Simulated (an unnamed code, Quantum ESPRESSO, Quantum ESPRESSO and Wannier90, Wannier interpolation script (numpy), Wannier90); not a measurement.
# InHg: intrinsic spin Hall effect

How well does InHg turn a charge current into a spin current?

Program: Quantum ESPRESSO and Wannier90. Level of theory: PBE, plane waves, spinors with spin–orbit coupling; Wannier interpolation. Results are calculated unless marked as measured.

Most raw output is cut from this account.

**1. Set-up**

The structure is trigonal, space group R-3m (No. 166). The conventional cell has a = 3.592 Å, b = 3.592 Å, c = 13.072 Å, α = 90.00°, β = 90.00°, γ = 120.00°. In has 6 Hg at 3.01 Å nearest. Nearest to Hg lie 6 In at 3.01 Å. Farther neighbours are not listed.

The cell is taken from the Crystallography Open Database. 

**2. Self-consistent run**

A spin Hall current needs spin–orbit coupling here, so the states are spinors from the start. The run fixes the density and the energy scale for the windows of the Wannier step.

Contents of scf.in:

```
&control
  calculation = 'scf', prefix = 'w', outdir = './tmp', pseudo_dir = './pseudo'
/
&system
  ibrav = 0, nat = 2, ntyp = 2
  ecutwfc = 60
  occupations = 'smearing', smearing = 'fd', degauss = 0.003675
  nbnd = 47
  noncolin = .true., lspinorb = .true.
/
&electrons
  conv_thr = 1e-09, mixing_beta = 0.4, mixing_mode = 'plain', electron_maxstep = 100
/
CELL_PARAMETERS angstrom
 1.79600000 1.03692108 4.35733333
 -1.79600000 1.03692108 4.35733333
 0.00000000 -2.07384217 4.35733333
ATOMIC_SPECIES
 In 1.0 In.upf
 Hg 1.0 Hg.upf
ATOMIC_POSITIONS crystal
 In 0.50000000 0.50000000 0.50000000
 Hg 0.00000000 0.00000000 0.00000000
K_POINTS automatic
 7 7 7 0 0 0
```

Run with:

```
$ OMP_NUM_THREADS=1 mpirun -n 2 pw.x -nk 2 -in scf.in > scf.out
```

The job ended after 2.7 min (2 MPI ranks of Arm Neoverse V1, shared host; 5.4 min of CPU time).

Numbers from this step:

| Property | Result |
| --- | --- |
| Fermi energy | 13.18 eV |

The run, held to time reversal, converged; its Fermi energy lies at 13.18 eV on this program's zero.

**3. States along a path**

A path that lies mostly off the mesh serves as the test of the interpolation.

Contents of bands.in:

```
&control
  calculation = 'bands', prefix = 'w', outdir = './tmp', pseudo_dir = './pseudo', verbosity = 'low'
/
&system
  ibrav = 0, nat = 2, ntyp = 2
  ecutwfc = 60
  occupations = 'smearing', smearing = 'fd', degauss = 0.003675
  nbnd = 47
  noncolin = .true., lspinorb = .true.
/
&electrons
  conv_thr = 1e-09, mixing_beta = 0.4, mixing_mode = 'plain', electron_maxstep = 100, diago_full_acc = .true.
/
CELL_PARAMETERS angstrom
 1.79600000 1.03692108 4.35733333
 -1.79600000 1.03692108 4.35733333
 0.00000000 -2.07384217 4.35733333
ATOMIC_SPECIES
 In 1.0 In.upf
 Hg 1.0 Hg.upf
ATOMIC_POSITIONS crystal
 In 0.50000000 0.50000000 0.50000000
 Hg 0.00000000 0.00000000 0.00000000
K_POINTS crystal_b
6
 0.00000000 0.00000000 0.00000000 10
 0.50000000 0.50000000 0.50000000 10
 0.79557971 0.20442029 0.50000000 10
 0.50000000 -0.20442029 0.20442029 10
 0.50000000 0.00000000 0.00000000 10
 0.00000000 0.00000000 0.00000000 10
```

Run with:

```
$ OMP_NUM_THREADS=1 mpirun -n 2 pw.x -nk 2 -in bands.in > bands.out
```

The job ended after 2.6 min (2 MPI ranks; 5.1 min of CPU time).

**4. States on the Wannier mesh**

This interface needs every point of a uniform mesh, without symmetry, and many empty states for the outer window.

Contents of nscf.in:

```
&control
  calculation = 'nscf', prefix = 'w', outdir = './tmp', pseudo_dir = './pseudo', verbosity = 'low'
/
&system
  ibrav = 0, nat = 2, ntyp = 2
  ecutwfc = 60
  occupations = 'smearing', smearing = 'fd', degauss = 0.003675
  nbnd = 72
  noncolin = .true., lspinorb = .true.
  nosym = .true., noinv = .true.
/
&electrons
  conv_thr = 1e-09, mixing_beta = 0.4, mixing_mode = 'plain', electron_maxstep = 100, diago_full_acc = .true.
/
CELL_PARAMETERS angstrom
 1.79600000 1.03692108 4.35733333
 -1.79600000 1.03692108 4.35733333
 0.00000000 -2.07384217 4.35733333
ATOMIC_SPECIES
 In 1.0 In.upf
 Hg 1.0 Hg.upf
ATOMIC_POSITIONS crystal
 In 0.50000000 0.50000000 0.50000000
 Hg 0.00000000 0.00000000 0.00000000
K_POINTS crystal
125
 0.0000000000 0.0000000000 0.0000000000 0.00800000
 0.0000000000 0.0000000000 0.2000000000 0.00800000
 0.0000000000 0.0000000000 0.4000000000 0.00800000
 ... (the rest of the uniform mesh)
```

Run with:

```
$ OMP_NUM_THREADS=1 mpirun -n 2 pw.x -nk 2 -in nscf.in > nscf.out
```

It took 15 min on 2 MPI ranks.

**5. The interface to Wannier90**

Overlaps between neighbouring points give spreads and the position operator; the spin matrices serve the spin current.

Contents of pw2wan.in:

```
&inputpp
  outdir = './tmp', prefix = 'w', seedname = 'w'
  write_mmn = .true., write_amn = .true., write_spn = .true., spn_formatted = .true.
/
```

Run with:

```
$ OMP_NUM_THREADS=1 mpirun -n 2 pw2wannier90.x -in pw2wan.in > pw2wannier90.out
```

Elapsed: 84 s, on 2 MPI ranks.

**6. Wannier90**

The subspace is chosen for smoothness across the zone with the frozen states kept; with no localisation steps the functions are the projections of the trial orbitals on that subspace.

Contents of w.win:

```
num_wann = 26
num_bands = 54
exclude_bands = 1-18
dis_win_max = 36.11
dis_froz_max = 16.18
dis_num_iter = 40
dis_conv_tol = 1e-7
dis_mix_ratio = 0.8
num_iter = 0
conv_tol = 1e-6
conv_window = 4
num_print_cycles = 50
guiding_centres = true
spinors = true
spn_formatted = true
write_u_matrices = true
begin projections
f=0.500000,0.500000,0.500000:s;p
f=0.000000,0.000000,0.000000:s;p;d
end projections
begin unit_cell_cart
ang
 1.79600000 1.03692108 4.35733333
 -1.79600000 1.03692108 4.35733333
 0.00000000 -2.07384217 4.35733333
end unit_cell_cart
begin atoms_frac
In 0.50000000 0.50000000 0.50000000
Hg 0.00000000 0.00000000 0.00000000
end atoms_frac
mp_grid = 5 5 5
begin kpoints
 0.0000000000 0.0000000000 0.0000000000
 0.0000000000 0.0000000000 0.2000000000
 0.0000000000 0.0000000000 0.4000000000
 ... (the rest of the uniform mesh)
end kpoints
```

Run with:

```
$ OMP_NUM_THREADS=1 mpirun -n 2 wannier90.x w > wannier90.out
```

Wannier90's subspace iteration was stopped at its cap, which is common practice; the check of the interpolation is the first test of the model.

Read from the output:

```
gauge-invariant spread : 28.83 Å²
diagonal spread        : 8.68e-4 Å²
off-diagonal spread    : 17.60 Å²
total spread           : 46.43 Å²
```

**7. Check of the interpolation**

Before any sum the model is held against the path.

Contents of w.win:

```
(the same file with)
geninterp = true
```

Run with:

```
$ OMP_NUM_THREADS=1 postw90.x w > geninterp.out
```

Wannier model against the run's bands. Electronic bands along the path, in eV, zero at the Fermi level; # counts the bands kept:

```csv
point,#3,#4,#5,#6,#7,#8,#9,#10
Γ,-1.15,-1.15,0.55,0.55,5.87,5.87,6.69,6.69
halfway,-4.39,-4.39,4.87,4.87,6.61,6.61,7.25,7.25
T,-6.47,-6.47,7.83,7.83,8.33,8.33,8.34,8.34
halfway,-5.51,-5.51,1.92,1.92,2.17,2.17,7.63,7.63
H2,-2.80,-2.80,-1.82,-1.82,-1.29,-1.29,4.05,4.05
halfway,-2.97,-2.97,-1.99,-1.99,0.30,0.30,1.33,1.33
H0,-2.80,-2.80,-1.82,-1.82,-1.29,-1.29,4.05,4.05
halfway,-4.11,-4.11,1.19,1.19,1.88,1.88,2.56,2.56
L,-4.34,-4.34,1.90,1.90,2.09,2.09,5.32,5.32
halfway,-1.10,-1.10,1.30,1.30,2.59,2.59,5.63,5.63
Γ,-1.15,-1.15,0.55,0.55,5.87,5.87,6.69,6.69
```

The same for DFT:

```csv
point,#3,#4,#5,#6,#7,#8,#9,#10
Γ,-1.15,-1.15,0.55,0.55,5.84,5.84,6.65,6.65
T,-6.47,-6.47,7.22,7.22,7.37,7.37,7.71,7.71
H2,-2.79,-2.79,-1.78,-1.78,-1.25,-1.25,3.80,3.80
H0,-2.79,-2.79,-1.78,-1.78,-1.25,-1.25,3.80,3.80
L,-4.40,-4.40,1.78,1.78,2.04,2.04,5.17,5.17
Γ,-1.15,-1.15,0.55,0.55,5.84,5.84,6.65,6.65
```

This step gave:

- miss along the path near the Fermi energy, r.m.s.: 0.0666 eV
- miss along the path near the Fermi energy, largest: 0.1608 eV

**8. Interpolation on dense meshes**

Now the model is summed over the zone. Several meshes show the convergence; the finer ones use the symmetry of the state to skip equivalent points.

A script takes Wannier90's subspace and gauge as they are, with no iterations of its own, and reads the exact spin matrices. Pairs of states closer than 0.02 eV are damped in the spin and orbital sums (the key broadening serves the optics alone). Meshes are rounded to multiples of the Wannier mesh, and the results are averaged over the point group, which imposes its zeros and equalities. 

Contents of berry.in:

```
seed = w
model = wannier90
reduce_mesh = true
fermi_energy = 13.17843
temperature = 300
threads = 2
electrons = 15
meshes = 20 20 20  45 45 45  70 70 70
outer_window = 3.19 36.11
frozen_window = 3.19 16.18
broadening = 0.2
```

Run with:

```
$ python berry.py berry.in
```

The job ended after 46 s (2 threads; peak memory 0.35 GiB).

The model misses the run's bands near the Fermi energy by more than 50 meV r.m.s. or 400 meV, so its sums are not taken as properties.

This step gave:

- least singular value of the projections: 0.3135
- miss along the path near the Fermi energy, r.m.s.: 0.0666 eV
- miss along the path near the Fermi energy, largest: 0.1608 eV

**9. Spin Hall conductivity by postw90**

postw90 gives one component by its own formula, as a check of size and sign.

Contents of w.win:

```
(the same file with)
berry = true
berry_task = shc
shc_method = qiao
berry_kmesh = 20 20 20
shc_alpha = 3
shc_beta = 1
shc_gamma = 2
kubo_adpt_smr = false
kubo_smr_fixed_en_width = 0.02
fermi_energy_min = 12.1784
fermi_energy_max = 14.1784
fermi_energy_step = 0.1
```

Run with:

```
$ OMP_NUM_THREADS=1 mpirun -n 2 postw90.x w > shc.out
```

T = 0 K, mesh [20, 20, 20]. Spin Hall conductivity, y:zx against shift of the Fermi energy, zero at the Fermi energy typed for the model:

```csv
shift of the Fermi energy (eV),"spin Hall conductivity, y:zx ((hbar/e) S/cm)"
-1.000,232
-0.900,249
-0.800,274
-0.700,251
-0.600,218
-0.500,672
-0.400,662
-0.300,129
-0.200,155
-0.100,189
0.000,234
0.100,231
0.200,653
0.300,638
0.400,360
0.500,125
0.600,111
0.700,95.4
0.800,74
0.900,56.4
1.000,51.3
```

The scan is centred on the Fermi energy typed for the model. At zero temperature and on this coarse mesh it is a rough check.

**10. Outcome**

| Quantity | Value |
| --- | --- |
| Hall conductivities | none obtained |

In words: No Hall value is taken from this chain: the model missed its limits, as told above.

[Logs and program files are shortened in this print: banners, set-up blocks, solver, clock and traceback lines can be left out without a mark of their own.]

[Logs are printed without paths, hosts, clocks, repeated set-up lines and the standing remarks that a program may print on its own settings, such as how far it seeks lower states.]

[Hosts, paths, dates, database ids (printed as entryN), source tags and the programs' standing remarks are cut or masked in the printed files.]

[Where a cell is said to come from a database of computed structures, the database is the Materials Project.]

[Lattice constants of own cells that a recipe calls measured were typed without a cited source.]

[This study's Quantum ESPRESSO runs used version 7.5.]
